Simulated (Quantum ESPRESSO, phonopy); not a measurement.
# CaO (Fm-3m): phonons against volume, part 3 of 3

Aim: how the vibrations of CaO shift with volume, and the expansion that follows.

Measurements to reproduce:
- heat capacity C_P per formula unit 42.2 J/mol/K and bulk modulus 113 GPa near room temperature (given in “High-Throughput Prediction of Finite-Temperature Properties using the Quasi-Harmonic Approximation”, 2016, arXiv:1603.06924)

Quantum ESPRESSO 7.5; DFT LDA, scalar-relativistic, plane waves, GBRV ultrasoft pseudopotentials.

So far. Step 28 (Lattice dynamics at this volume, V/V0 1.05): The time given is that of the 2 pw.x runs on displaced cells behind this step, not all of which are shown.

## 29. How the modes move with volume

This step: DFT LDA, scalar-relativistic, plane waves, GBRV ultrasoft pseudopotentials (phonopy 4.10.0).

This step gave:

```
share of modes with a negative Grüneisen parameter : 0
```

Mean Grüneisen, by row:

```
T (K)  heat-capacity-weighted mean  root mean square
   50                        1.426             1.576
  100                        1.525             1.642
  200                        1.556              1.66
  300                        1.554             1.656
  500                        1.551             1.652
  800                        1.549              1.65
```

Mean mode Grueneisen parameter against wavenumber:

```
wavenumber (cm⁻¹)  mean mode Grueneisen parameter
               10                               -
               28                               -
               48                            1.07
               66                             1.3
               85                            1.75
              104                            1.14
              123                            1.36
              142                            1.56
              161                            1.54
              180                            1.57
              199                            1.32
              218                            1.16
              237                            1.22
              256                            1.22
              275                            1.33
              294                            1.78
              313                               2
              332                            1.98
              351                             1.6
              370                            1.31
              389                            1.05
              408                            1.06
              427                            1.03
              446                            1.03
              465                            1.02
              484                            1.05
              503                            1.05
              522                            1.05
              541                            1.07
              560                            1.08
```

Volume series, by row:

```
 V/V0  V (Å³/atom)  pressure (GPa)  E - E0 (meV/atom)  gap (eV)  zero-point energy (meV/atom)  lowest on the path (cm⁻¹)  highest at Gamma without the LO-TO term (cm⁻¹)
 0.97        12.66           4.266              5.459     3.427                         58.55                          0                                           314.4
0.985        12.86           2.071              1.439     3.441                         57.22                          0                                           303.2
    1        13.05           0.049                  0     3.452                         55.92                          0                                             292
1.015        13.25          -1.816              0.935     3.463                         54.65                          0                                           281.1
 1.03        13.44          -3.537              4.067     3.472                         53.38                          0                                           270.2
 1.05        13.71          -5.625              11.37     3.483                         51.75                          0                                           255.8
```

Optical frequency at Gamma without the LO-TO term, mode 4 against V/V0:

```
  V/V0  optical frequency at Gamma without the LO-TO term, mode 4 (cm⁻¹)
0.9700                                                               314
0.9850                                                               303
1.0000                                                               292
1.0150                                                               281
1.0300                                                               270
1.0500                                                               256
```

Grüneisen at points, by row:

```
point  branch  frequency (cm⁻¹)  mode Grüneisen parameter
    Γ       4               292                      2.53
    Γ       6             570.5                       1.1
    X       1             204.7                      0.11
    X       3             312.5                      2.17
    X       4             315.7                      2.42
    X       6             393.2                      0.67
    U       1               201                      1.01
    U       2             280.9                      1.16
    U       3             298.5                       1.5
    U       4             315.1                      2.18
    U       5             362.8                      1.56
    U       6             377.8                      1.25
    K       1               201                      1.01
    K       2             280.9                      1.16
    K       3             298.5                       1.5
    K       4             315.1                      2.18
    K       5             362.8                      1.56
    K       6             377.8                      1.25
    L       1             190.1                      2.16
    L       3             325.2                      1.94
    L       5             383.9                      1.02
    L       6             486.7                      1.14
    W       1             241.9                      1.58
    W       2             278.3                      1.06
    W       4               332                      1.64
    W       5             360.1                      1.66
```

## 30. Quasi-harmonic fit by phonopy

Numbers from this step:

```yaml
volume_expansion_coefficient_at_300_k: 35.03 1e-6/K
isothermal_bulk_modulus_at_300_k: 120.5 GPa
c_p_at_300_k: 21.36 J/mol-atom/K
grueneisen_parameter_at_300_k: 1.605
```

Energy (each curve on its own zero) against volume; values in meV/atom:

```
volume (Å³/atom)  static  F at 0 K  F at 300 K  F at 1300 K
          12.662    5.46      8.76        10.9         25.6
          12.857    1.44      3.42        4.75         13.8
          13.053       0      0.67         1.2         4.56
          13.249    0.93      0.33        0.01        -2.42
          13.445    4.07      2.21           1        -7.35
          13.706    11.4      7.87        5.43        -11.0
```

Phonopy-qha, vinet fit of F(V) at each temperature; no electronic free energy. Qha vinet, by row:

```
T (K)  fitted volume (Å³/atom)  alpha_V (1e-6/K)  B_T (GPa)  C_P (J/mol-atom/K)  Grueneisen
  100                    13.18             12.21      125.2               7.681       1.564
  150                     13.2             21.79      124.2               13.59       1.586
  200                    13.21             28.14      123.1               17.42       1.596
  250                    13.23             32.24      121.8               19.81       1.601
  300                    13.25             35.03      120.5               21.36       1.605
  350                    13.28             37.07      119.2               22.42       1.609
  400                     13.3             38.68      117.8               23.19       1.614
  450                    13.33             40.02      116.4               23.76        1.62
  500                    13.36             41.19        115               24.22       1.626
  550                    13.39             42.27      113.5               24.59       1.632
  600                    13.41             43.28        112               24.91       1.639
  650                    13.44             44.26      110.5               25.19       1.647
  700                    13.47             45.22        109               25.44       1.654
  750                     13.5             46.18      107.4               25.67       1.662
  800                    13.54             47.15      105.8               25.89        1.67
  850                    13.57             48.14      104.2               26.11       1.679
```

Volume expansion coefficient, phonopy-qha, Vinet against temperature:

```
temperature (K)  volume expansion coefficient, phonopy-qha, Vinet (1e-6/K)
             75                                                       6.79
            100                                                       12.2
            125                                                       17.4
            150                                                       21.8
            175                                                       25.3
            200                                                       28.1
            225                                                       30.4
            250                                                       32.2
            300                                                       35.0
            325                                                       36.1
            350                                                       37.1
            375                                                       37.9
            400                                                       38.7
            425                                                       39.4
            450                                                       40.0
            475                                                       40.6
            500                                                       41.2
            525                                                       41.7
            550                                                       42.3
            575                                                       42.8
            600                                                       43.3
            625                                                       43.8
            675                                                       44.7
            700                                                       45.2
            725                                                       45.7
            750                                                       46.2
            775                                                       46.7
            800                                                       47.1
            825                                                       47.6
            850                                                       48.1
```

The fit gives a volume expansion of 35.0 × 10⁻⁶/K at 300 K.

## 31. Results

```
volume expansion coefficient at 300 K  : 35.03 1e-6/K
isothermal bulk modulus at 300 K       : 120.5 GPa
C_P at 300 K                           : 21.36 J/mol-atom/K
Grüneisen parameter at 300 K           : 1.605
mean mode Grüneisen parameter at 300 K : 1.55
```

What this shows: Near room temperature CaO expands by 35.0 × 10⁻⁶/K in volume by LDA, with C_P = 21.4 J/(mol K) per mole of atoms and B_T = 121 GPa. The q-mesh is coarse, and the expansion can converge slowly with it. The table stops at 850 K because beyond it the fitted volume comes within 1 % of the largest computed cell, where the fit loses its support. C_P at room temperature is 86 % of the classical 3R an atom, so the stiffest modes are still partly frozen out. A measured bulk modulus near room temperature is 113 GPa (arXiv:1603.06924); the calculated 121 GPa differs by +7 %. The table does not say whether its value is isothermal or adiabatic. A measured heat capacity per formula unit near room temperature is 42.2 J/mol/K (arXiv:1603.06924); the calculated 42.7 J/mol/K differs by +1 %. The heat-capacity-weighted Grüneisen parameter goes from 1.43 at 50 K to 1.55 at 800 K. Weighting γ by the density of states and each mode's heat capacity at 300 K, modes below 190 cm⁻¹ give about 13 % of the sum of γC that drives the expansion, those up to 380 cm⁻¹ 78 % and the rest 9 %. Among the labelled points γ is largest for branch 4 at Γ (292 cm⁻¹, 2.5) and smallest for branch 1 at X (205 cm⁻¹, 0.11). The supercell is small: only its own wavevectors are exact, and branches between them are interpolated and can be misplaced.

Wall times in the study that this comes from, which may hold more runs than are used here (LDA, CaO, cutoff 45 Ry), on shared hosts:

| program | run | atoms | k-mesh | supercell | hardware | runs | wall time |
| --- | --- | --- | --- | --- | --- | --- | --- |
| Quantum ESPRESSO's pw.x | SCF | 2 | 6×6×6 | – | 8 MPI ranks of Arm Neoverse V2 | 1 | 1.3 s |
| Quantum ESPRESSO's pw.x | cell relaxation | 2 | 8×8×8 | – | 8 MPI ranks of Arm Neoverse V2 | 1 | 6.1 s |
| Quantum ESPRESSO's pw.x | SCF | 2 | 8×8×8 | – | 8 MPI ranks of Arm Neoverse V2 | 6 | 1.8 to 1.9 s each |
| Quantum ESPRESSO's ph.x | phonons by linear response | 2 | 8×8×8 | – | 8 MPI ranks of Arm Neoverse V2 | 6 | 19 to 20 s each |
| Quantum ESPRESSO's pw.x | SCF | 16 in the unit cell | 3×3×3 | 2×2×2 | 4 MPI ranks of Arm Neoverse V2 | 7 | 43 to 50 s each |

Each time is that of one step. Some steps read the files of earlier runs, which need not all be listed here.

[Logs are printed without paths, hosts, clocks, repeated set-up lines and the standing remarks that a program may print on its own settings, such as how far it seeks lower states.]

[Hosts, paths, dates, database ids (printed as entryN), source tags and the programs' standing remarks are cut or masked in the printed files.]

[A step with changed settings may run another functional than the one named; its input shows which.]

[Pressures of single members of a volume series are the stress at the run's cutoff; with an incomplete basis they can lie off −dE/dV of the same runs, and they are not shown converged.]
